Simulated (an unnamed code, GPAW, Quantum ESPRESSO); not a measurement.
# Monolayer H-TiS2: surface electronic structure, part 4 of 6

Wanted: the bands by layer, the work function or ionisation potential, and valence spectra of monolayer H-TiS2.

unnamed code, Quantum ESPRESSO 7.5 and GPAW 26.7.0; DFT, PBEsol, plane-wave PAW, default files, scalar-relativistic (the session's first sound run).

So far, gap on the k-mesh (eV): step 3 (relaxation, PBEsol) 0.708; step 4 (bands by layer, PBEsol) 0.649; step 5 (Quantum ESPRESSO: self-consistent run) 0.650.

### 7. Projected DOS and spectra

Level of this step: DFT, PBEsol, plane waves, ultrasoft GBRV pseudopotentials, scalar-relativistic (Quantum ESPRESSO).

projwfc.x splits the states by atom and shell, which the spectra need, since each shell has its own cross section.

The input, projwfc.in:

```
&projwfc
  prefix = 'pes'
  outdir = './tmp'
  filpdos = 'pes'
  ngauss = 0
  degauss = 0.00882
  DeltaE = 0.05
  Emin = -31.92
  Emax = 10.08
/
```

Command:

```
$ OMP_NUM_THREADS=1 mpirun -n 8 projwfc.x -in projwfc.in > projwfc.out
```

Log:

```text
[banner, memory and clock lines left out]
Program PROJWFC v.7.5 starts

          URL

     ./tmp/pes.save/

     IMPORTANT: XC functional enforced from input :
     Exchange-correlation= PBESOL
                           (   1   4  10   8   0   0   0)
     Any further DFT definition will be discarded
     Please, verify this is what you really want

     Check: negative core charge=   -0.000001

     negative rho (up, down):  3.820E-03 0.000E+00

     Gaussian broadening (read from input): ngauss,degauss=   0    0.008820

     Calling projwave ....
     one sub-group per band group will be used

     linear algebra parallelized on   4 procs

  Problem Sizes
  natomwfc =           18
  nx       =            9
  nbnd     =           20
  nkstot   =           19
  npwx     =          673
  nkb      =           54

     Atomic states used for projection
     (read from pseudopotential files):

     state #   1: atom   1 (S  ), wfc  1 (l=0 m= 1)
     state #   2: atom   1 (S  ), wfc  2 (l=1 m= 1)
     state #   3: atom   1 (S  ), wfc  2 (l=1 m= 2)
     state #   4: atom   1 (S  ), wfc  2 (l=1 m= 3)
     state #   5: atom   2 (Ti ), wfc  1 (l=0 m= 1)
     state #   6: atom   2 (Ti ), wfc  2 (l=1 m= 1)
     state #   7: atom   2 (Ti ), wfc  2 (l=1 m= 2)
     state #   8: atom   2 (Ti ), wfc  2 (l=1 m= 3)
     state #   9: atom   2 (Ti ), wfc  3 (l=0 m= 1)
     state #  10: atom   2 (Ti ), wfc  4 (l=2 m= 1)
     state #  11: atom   2 (Ti ), wfc  4 (l=2 m= 2)
     state #  12: atom   2 (Ti ), wfc  4 (l=2 m= 3)
     state #  13: atom   2 (Ti ), wfc  4 (l=2 m= 4)
     state #  14: atom   2 (Ti ), wfc  4 (l=2 m= 5)
     state #  15: atom   3 (S  ), wfc  1 (l=0 m= 1)
     state #  16: atom   3 (S  ), wfc  2 (l=1 m= 1)
     state #  17: atom   3 (S  ), wfc  2 (l=1 m= 2)
     state #  18: atom   3 (S  ), wfc  2 (l=1 m= 3)

 k =   0.0000000000  0.0000000000  0.0000000000
==== e(   1) =   -58.71027 eV ====
     psi = 0.978*[#   5]+0.008*[#   2]+0.008*[#  16]+0.004*[#   9]+0.002*[#   1]
          +0.002*[#  15]
    |psi|^2 = 1.000
==== e(   2) =   -35.04105 eV ====
     psi = 0.499*[#   7]+0.499*[#   8]
    |psi|^2 = 0.999
==== e(   3) =   -35.04105 eV ====
     psi = 0.499*[#   7]+0.499*[#   8]
    |psi|^2 = 0.999
==== e(   4) =   -34.98319 eV ====
     psi = 0.987*[#   6]+0.004*[#   1]+0.004*[#  15]+0.002*[#   2]+0.002*[#  16]

    |psi|^2 = 0.999
==== e(   5) =   -15.15700 eV ====
     psi = 0.326*[#   9]+0.324*[#   1]+0.324*[#  15]+0.010*[#   5]+0.008*[#   2]
          +0.008*[#  16]
    |psi|^2 = 1.000
==== e(   6) =   -13.82749 eV ====
     psi = 0.492*[#   1]+0.492*[#  15]+0.009*[#   6]+0.001*[#   2]+0.001*[#  16]

    |psi|^2 = 0.996
==== e(   7) =    -6.35092 eV ====
     psi = 0.347*[#   2]+0.347*[#  16]+0.148*[#  10]+0.043*[#   9]+0.043*[#   1]
          +0.043*[#  15]+0.010*[#   5]
    |psi|^2 = 0.981
==== e(   8) =    -3.59223 eV ====
     psi = 0.241*[#  13]+0.241*[#  14]+0.124*[#   3]+0.124*[#   4]+0.124*[#  17]
          +0.124*[#  18]
    |psi|^2 = 0.978
==== e(   9) =    -3.59223 eV ====
     psi = 0.241*[#  13]+0.241*[#  14]+0.124*[#   3]+0.124*[#   4]+0.124*[#  17]
          +0.124*[#  18]
    |psi|^2 = 0.978
==== e(  10) =    -2.62758 eV ====
     psi = 0.494*[#   2]+0.494*[#  16]+0.004*[#   6]
    |psi|^2 = 0.994
==== e(  11) =    -2.57306 eV ====
     psi = 0.219*[#  11]+0.219*[#  12]+0.137*[#   3]+0.137*[#   4]+0.137*[#  17]
          +0.137*[#  18]
    |psi|^2 = 0.985
==== e(  12) =    -2.57306 eV ====
     psi = 0.219*[#  11]+0.219*[#  12]+0.137*[#   3]+0.137*[#   4]+0.137*[#  17]
          +0.137*[#  18]
    |psi|^2 = 0.985
==== e(  13) =    -0.46596 eV ====
     psi = 0.783*[#  10]+0.078*[#   2]+0.078*[#  16]+0.004*[#   1]+0.004*[#  15]
          +0.002*[#   9]+0.002*[#   5]
    |psi|^2 = 0.951
==== e(  14) =     0.97357 eV ====
     psi = 0.259*[#  11]+0.259*[#  12]+0.111*[#   3]+0.111*[#   4]+0.111*[#  17]
          +0.111*[#  18]
    |psi|^2 = 0.964
==== e(  15) =     0.97357 eV ====
     psi = 0.259*[#  11]+0.259*[#  12]+0.111*[#   3]+0.111*[#   4]+0.111*[#  17]
          +0.111*[#  18]
    |psi|^2 = 0.964
==== e(  16) =     1.23844 eV ====
     psi = 0.239*[#  13]+0.239*[#  14]+0.124*[#   3]+0.124*[#   4]+0.124*[#  17]
          +0.124*[#  18]
    |psi|^2 = 0.975
[...]
psi = 0.239*[#  13]+0.239*[#  14]+0.124*[#   3]+0.124*[#   4]+0.124*[#  17]
          +0.124*[#  18]
[...]
psi = 0.165*[#   9]+0.034*[#   1]+0.034*[#  15]+0.015*[#   2]+0.015*[#  16]
          +0.006*[#  10]
[...]
psi = 0.334*[#   9]+0.067*[#   1]+0.067*[#  15]+0.028*[#   2]+0.028*[#  16]

[...]
k =   0.0000000000  0.0962250449  0.0000000000
[...]
+0.002*[#  15]
[...]
psi = 0.498*[#   7]+0.498*[#   8]
[...]
psi = 0.498*[#   7]+0.498*[#   8]
[...]
+0.008*[#  16]
[...]
+0.002*[#   3]+0.002*[#   4]+0.002*[#  17]+0.002*[#  18]+0.001*[#   2]
          +0.001*[#  16]
[...]
+0.041*[#  15]+0.009*[#   5]+0.002*[#  13]+0.002*[#  14]
[...]
+0.127*[#  18]+0.018*[#   9]+0.007*[#   1]+0.007*[#  15]
[...]
+0.128*[#  18]
[...]
+0.084*[#   4]+0.084*[#  17]+0.084*[#  18]
[...]
+0.138*[#  18]
[...]
+0.069*[#  18]+0.047*[#  11]+0.047*[#  12]+0.004*[#   6]
[...]
+0.005*[#   1]+0.005*[#  15]+0.005*[#   3]+0.005*[#   4]+0.005*[#  17]
          +0.005*[#  18]+0.002*[#   5]+0.002*[#   9]
[...]
+0.092*[#  18]+0.005*[#   1]+0.005*[#  15]+0.005*[#   2]+0.005*[#  16]

[...]
+0.104*[#  18]+0.049*[#  10]+0.011*[#   2]+0.011*[#  16]+0.003*[#   1]
          +0.003*[#  15]+0.002*[#   9]
[...]
+0.007*[#  16]+0.002*[#   3]+0.002*[#   4]+0.002*[#  17]+0.002*[#  18]

[...]
+0.005*[#   3]+0.005*[#   4]+0.005*[#  17]+0.005*[#  18]+0.002*[#  10]

[...]
k =   0.0000000000  0.1924500897  0.0000000000
[...]
+0.001*[#   9]+0.001*[#   3]+0.001*[#   4]+0.001*[#  17]+0.001*[#  18]

[...]
psi = 0.498*[#   7]+0.498*[#   8]
[...]
+0.007*[#   5]+0.003*[#   3]+0.003*[#   4]+0.003*[#  17]+0.003*[#  18]
          +0.002*[#  13]+0.002*[#  14]+0.001*[#   7]+0.001*[#   8]
[...]
+0.004*[#   3]+0.004*[#   4]+0.004*[#  17]+0.004*[#  18]
[...]
psi = 0.011*[#  11]+0.011*[#  12]+0.002*[#   2]+0.002*[#  16]
[...]
k =   0.0000000000 -0.5773502691  0.0000000000
[...]
+0.013*[#  13]+0.013*[#  14]+0.005*[#   7]+0.005*[#   8]
[...]
psi = 0.465*[#   1]+0.465*[#  15]+0.034*[#  11]+0.034*[#  12]
[...]
+0.002*[#   3]+0.002*[#   4]+0.002*[#  17]+0.002*[#  18]
[...]
+0.002*[#   1]+0.002*[#  15]
[...]
k =   0.0833333333  0.1443375673  0.0000000000
[...]
psi = 0.497*[#   7]+0.497*[#   8]+0.002*[#   9]
[...]
psi = 0.498*[#   7]+0.498*[#   8]
[...]
+0.001*[#  13]+0.001*[#  14]+0.001*[#   7]+0.001*[#   8]
[...]
+0.004*[#   3]+0.004*[#   4]+0.004*[#  17]+0.004*[#  18]
[...]
+0.002*[#   2]+0.002*[#  16]
[...]
+0.007*[#  15]+0.002*[#   5]
[...]
k =   0.0833333333  0.2405626121  0.0000000000
[...]
psi = 0.498*[#   7]+0.498*[#   8]
[...]
psi = 0.001*[#  11]+0.001*[#  12]
[...]
k =   0.0833333333  0.3367876570  0.0000000000
[...]
psi = 0.006*[#   9]+0.003*[#  10]+0.003*[#  13]+0.003*[#  14]
[...]
psi = 0.002*[#  11]+0.002*[#  12]
[...]
psi = 0.006*[#  13]+0.006*[#  14]+0.003*[#  10]+0.002*[#   9]
[...]
k =   0.0833333333  0.4330127019  0.0000000000
[...]
psi = 0.002*[#  11]+0.002*[#  12]
[...]
k =   0.0833333333  0.5292377467  0.0000000000
[...]
psi = 0.464*[#   1]+0.464*[#  15]+0.033*[#  11]+0.033*[#  12]
[...]
k =   0.1666666667  0.2886751346  0.0000000000
[...]
psi = 0.008*[#   9]+0.004*[#  10]+0.002*[#  13]+0.002*[#  14]
[...]
psi = 0.002*[#  11]+0.002*[#  12]
[...]
psi = 0.006*[#   9]+0.003*[#  10]+0.002*[#  13]+0.002*[#  14]
[...]
k =   0.1666666667  0.3849001794  0.0000000000
[...]
psi = 0.003*[#  11]+0.003*[#  12]
[...]
k =   0.1666666667  0.4811252243  0.0000000000
[...]
+0.003*[#   1]+0.003*[#  15]
[...]
psi = 0.005*[#  11]+0.005*[#  12]
[...]
k =   0.1666666667  0.5773502691  0.0000000000
[...]
psi = 0.464*[#   1]+0.464*[#  15]+0.034*[#  11]+0.034*[#  12]
[...]
+0.003*[#  15]+0.003*[#   9]
[...]
+0.003*[#  15]+0.003*[#   5]
[...]
k =   0.2500000000  0.4330127019  0.0000000000
[...]
+0.002*[#   9]+0.001*[#   2]+0.001*[#  16]
[...]
+0.002*[#  15]+0.001*[#   9]
[...]
+0.002*[#   4]+0.002*[#  17]+0.002*[#  18]
[...]
+0.122*[#  12]+0.004*[#   1]+0.004*[#  15]+0.002*[#   6]
[...]
+0.003*[#   7]+0.003*[#   8]+0.001*[#   5]
[...]
+0.076*[#  12]+0.027*[#   2]+0.027*[#  16]+0.006*[#   6]
[...]
+0.019*[#  17]+0.019*[#  18]+0.008*[#   9]
[...]
+0.003*[#   1]+0.003*[#  15]
[...]
+0.003*[#   1]+0.003*[#  15]+0.003*[#   5]
[...]
+0.003*[#  13]+0.003*[#  14]+0.001*[#   2]+0.001*[#  16]
[...]
psi = 0.004*[#  11]+0.004*[#  12]
[...]
k =   0.2500000000  0.5292377467  0.0000000000
[...]
+0.017*[#  16]+0.013*[#   9]+0.005*[#   7]+0.005*[#   8]
[...]
psi = 0.464*[#   1]+0.464*[#  15]+0.035*[#  11]+0.035*[#  12]
[...]
+0.132*[#  12]+0.001*[#   1]+0.001*[#   6]+0.001*[#  15]
[...]
+0.018*[#   1]+0.018*[#  15]+0.003*[#   7]+0.003*[#   8]
[...]
+0.017*[#  14]+0.016*[#  10]+0.003*[#   7]+0.003*[#   8]+0.001*[#   5]

[...]
+0.034*[#  12]+0.009*[#   6]+0.008*[#   2]+0.008*[#  16]
[...]
+0.011*[#  15]+0.009*[#   3]+0.009*[#   4]+0.009*[#  17]+0.009*[#  18]

[...]
+0.019*[#  17]+0.019*[#  18]+0.005*[#   9]+0.003*[#   2]+0.003*[#  16]

[...]
+0.009*[#   4]+0.009*[#  17]+0.009*[#  18]+0.003*[#   2]+0.003*[#  16]

[...]
+0.004*[#  15]+0.003*[#   3]+0.003*[#   4]+0.003*[#  10]+0.003*[#  17]
          +0.003*[#  18]+0.003*[#   9]
[...]
+0.066*[#  18]+0.011*[#   2]+0.011*[#  16]+0.003*[#   1]+0.003*[#  15]

[...]
+0.021*[#  15]+0.010*[#   3]+0.010*[#   4]+0.010*[#  17]+0.010*[#  18]

[...]
+0.012*[#  17]+0.012*[#  18]+0.008*[#  10]+0.003*[#   2]+0.003*[#  16]
[...]
+0.010*[#  10]+0.003*[#   5]+0.002*[#  13]+0.002*[#  14]
[...]
psi = 0.004*[#  11]+0.004*[#  12]
[...]
k =   0.3333333333  0.5773502692  0.0000000000
[...]
+0.017*[#  16]+0.005*[#   7]+0.005*[#   8]
[...]
psi = 0.464*[#   1]+0.464*[#  15]+0.035*[#  11]+0.035*[#  12]
[...]
+0.146*[#  12]
[...]
+0.055*[#  10]+0.006*[#   5]
[...]
+0.026*[#  14]+0.006*[#   7]+0.006*[#   8]
[...]
+0.034*[#  15]+0.003*[#   7]+0.003*[#   8]
[...]
psi = 0.351*[#   2]+0.351*[#  16]+0.136*[#  11]+0.136*[#  12]+0.012*[#   1]
          +0.012*[#  15]
[...]
==== e(  13) =    -0.98056 eV ====
     psi = 0.434*[#  13]+0.434*[#  14]+0.019*[#   3]+0.019*[#   4]+0.019*[#  17]
          +0.019*[#  18]
    |psi|^2 = 0.943
==== e(  14) =    -0.03641 eV ====
     psi = 0.903*[#  10]+0.029*[#   9]+0.007*[#   3]+0.007*[#   4]+0.007*[#  17]
          +0.007*[#  18]
    |psi|^2 = 0.962
==== e(  15) =     1.26743 eV ====
     psi = 0.404*[#  13]+0.404*[#  14]+0.084*[#   2]+0.084*[#  16]+0.004*[#   1]
          +0.004*[#  15]
    |psi|^2 = 0.988
==== e(  16) =     1.53447 eV ====
     psi = 0.324*[#  11]+0.324*[#  12]+0.072*[#   3]+0.072*[#   4]+0.072*[#  17]
          +0.072*[#  18]
    |psi|^2 = 0.937
==== e(  17) =     2.21676 eV ====
     psi = 0.326*[#  11]+0.326*[#  12]+0.148*[#   2]+0.148*[#  16]+0.024*[#   1]
          +0.024*[#  15]
    |psi|^2 = 0.995
==== e(  18) =     4.69635 eV ====
     psi = 0.023*[#  13]+0.023*[#  14]+0.005*[#   3]+0.005*[#   4]+0.005*[#  17]
          +0.005*[#  18]
    |psi|^2 = 0.068
==== e(  19) =     5.96804 eV ====
     psi = 0.324*[#   9]+0.031*[#   3]+0.031*[#   4]+0.031*[#  17]+0.031*[#  18]
          +0.022*[#  10]+0.006*[#   5]
    |psi|^2 = 0.478
==== e(  20) =     7.89134 eV ====

    |psi|^2 = 0.000

Lowdin Charges:

     Atom #   1: total charge =   6.4568, s =  1.8692,
     Atom #   1: total charge =   6.4568, p =  4.5876, pz=  1.5854, px=  1.5011, py=  1.5011,
     Atom #   1: total charge =   6.4568, d =  0.0000, dz2=  0.0000, dxz=  0.0000, dyz=  0.0000, dx2-y2=  0.0000, dxy=  0.0000,
     Atom #   2: total charge =  10.8743, s =  2.5226,
     Atom #   2: total charge =  10.8743, p =  5.9940, pz=  1.9992, px=  1.9974, py=  1.9974,
     Atom #   2: total charge =  10.8743, d =  2.3577, dz2=  0.1943, dxz=  0.6898, dyz=  0.6898, dx2-y2=  0.3920, dxy=  0.3920,
     Atom #   3: total charge =   6.4568, s =  1.8692,
     Atom #   3: total charge =   6.4568, p =  4.5876, pz=  1.5854, px=  1.5011, py=  1.5011,
     Atom #   3: total charge =   6.4568, d =  0.0000, dz2=  0.0000, dxz=  0.0000, dyz=  0.0000, dx2-y2=  0.0000, dxy=  0.0000,
     Spilling Parameter:   0.0088
```

This step gave:

```
gap from the DOS mesh                          : 0.65 eV
share of occupied states in no projected shell : 0.0128 of the occupied states in the window
```

This run's widths, added to any smearing of the DOS itself: Gaussian 0.2 eV, Lorentzian 0.05 eV plus 0.08 an eV of depth. The intensity by binding energy, zero at the valence-band maximum; values in % of the maximum within 13 eV:

```
binding energy (eV)  21.2 eV  60 eV  1486.7 eV  5414.7 eV  9251.7 eV
               -1.0     1.30   1.41       1.08      0.551      0.461
               -0.5     2.68   2.78       2.03      0.885      0.689
                0.0     54.7   50.7       40.3       13.5       8.77
                0.5     60.1   62.6       36.2       12.3       8.28
                1.0     80.8   85.9       44.2       13.9       8.82
                1.5     85.2   91.9       45.7       14.7       9.66
                2.0     59.2   61.1       37.6       13.5       9.44
                2.5     56.4   58.4       44.0       20.2       16.2
                3.0     62.2   63.9       51.1       24.3       19.8
                3.5     56.8   58.3       39.3       15.9       12.0
                4.0     38.1   38.4       30.2       14.1       11.5
                4.5     13.6   13.6       11.7       5.84       4.91
                5.0     3.74   4.03       3.81       2.23       1.97
                5.5     1.85   2.22       2.49       1.71       1.59
                6.0     1.16   1.60       2.18       1.69       1.61
                6.5    0.810   1.34       2.20       1.86       1.81
                7.0    0.603   1.26       2.44       2.19       2.15
                7.5    0.468   1.31       2.90       2.71       2.68
                8.0    0.376   1.49       3.68       3.53       3.51
                8.5    0.309   1.86       4.99       4.87       4.85
                9.0    0.259   2.59       7.34       7.24       7.22
                9.5    0.220   4.15       12.1       12.1       12.0
               10.0        -   8.14       24.2       24.2       24.1
               10.5        -   19.7       58.9       58.8       58.8
               11.0        -   31.6       96.2       96.1       96.1
               11.5        -   30.3       95.2       95.3       95.4
               12.0        -   20.2       64.9       65.2       65.3
               12.5        -   12.2       39.9       40.2       40.4
               13.0        -   6.76       22.1       22.4       22.5
               13.5        -   3.56       11.5       11.5       11.6
               14.0        -   2.15       6.77       6.80       6.82
               14.5        -   1.46       4.52       4.52       4.53
```

Maxima picked by a test of local sharpness, so broad peaks and shoulders can be missing; peaks within 0.45 eV of a curve's cut are left out. Valence peaks, by row:

```
photon energy (eV)  binding energy (eV)  height (% of the maximum within 13 eV)  main shell  its share (%)
              21.2                3.471                                    57.3        S 3p          67.97
              21.2                2.771                                   77.03        S 3p          71.75
              21.2                1.671                                   92.22        S 3p          58.61
              21.2                1.121                                   88.96        S 3p          54.06
              21.2               0.2711                                     100        S 3p           71.2
                60                11.17                                    32.3        S 3s          85.93
                60                3.471                                   58.81        S 3p          55.38
                60                2.771                                   79.86        S 3p          57.87
                60                1.621                                   97.95       Ti 3d          54.24
                60                1.121                                   96.38       Ti 3d          57.91
                60               0.2711                                     100        S 3p          59.54
              1487                11.27                                     100        S 3s          98.05
              1487                2.771                                    63.7        S 3p          70.59
              1487                1.671                                   51.78        S 3p          84.93
              1487                1.071                                   46.68        S 3p          85.35
              1487               0.2211                                   66.31        S 3p          89.13
              5415                11.27                                     100        S 3s          98.66
              5415                3.721                                   16.41        S 3p          55.99
              5415                2.771                                    30.8        S 3p          46.01
              5415                1.671                                   16.99        S 3p          81.59
              5415                1.071                                   14.53        S 3p          86.42
              5415               0.2211                                   22.65        S 3p          82.23
              9252                11.27                                     100        S 3s          98.67
              9252                3.771                                   12.97        S 3p          41.83
              9252                2.771                                   25.28        S 3s          54.08
              9252                1.721                                   11.22        S 3p          74.89
              9252                1.071                                   9.226        S 3p          82.75
              9252               0.2711                                   15.15        S 3p          73.24
```

Spectra as before, but with a recipe of its own (widths, and in some runs the light), which changes peak heights and what is resolved: Gaussian 0.2 eV, Lorentzian 0.05 eV plus 0.08 times the binding energy, unpolarised light, analyser at 54.7°, emission 75° from the normal, Fermi edge at 77 K; some photon energies differ too.

(Part 4 of 6 ends here.)

[Logs are printed without paths, hosts, clocks, repeated set-up lines and the standing remarks that a program may print on its own settings, such as how far it seeks lower states.]

[Hosts, paths, dates, database ids (printed as entryN), source tags and the programs' standing remarks are cut or masked in the printed files.]

[Maps of the electrostatic potential energy from the unnamed code leave out the sawtooth potential of an applied field or a dipole correction, so their vacuum need not be flat; work functions include it.]
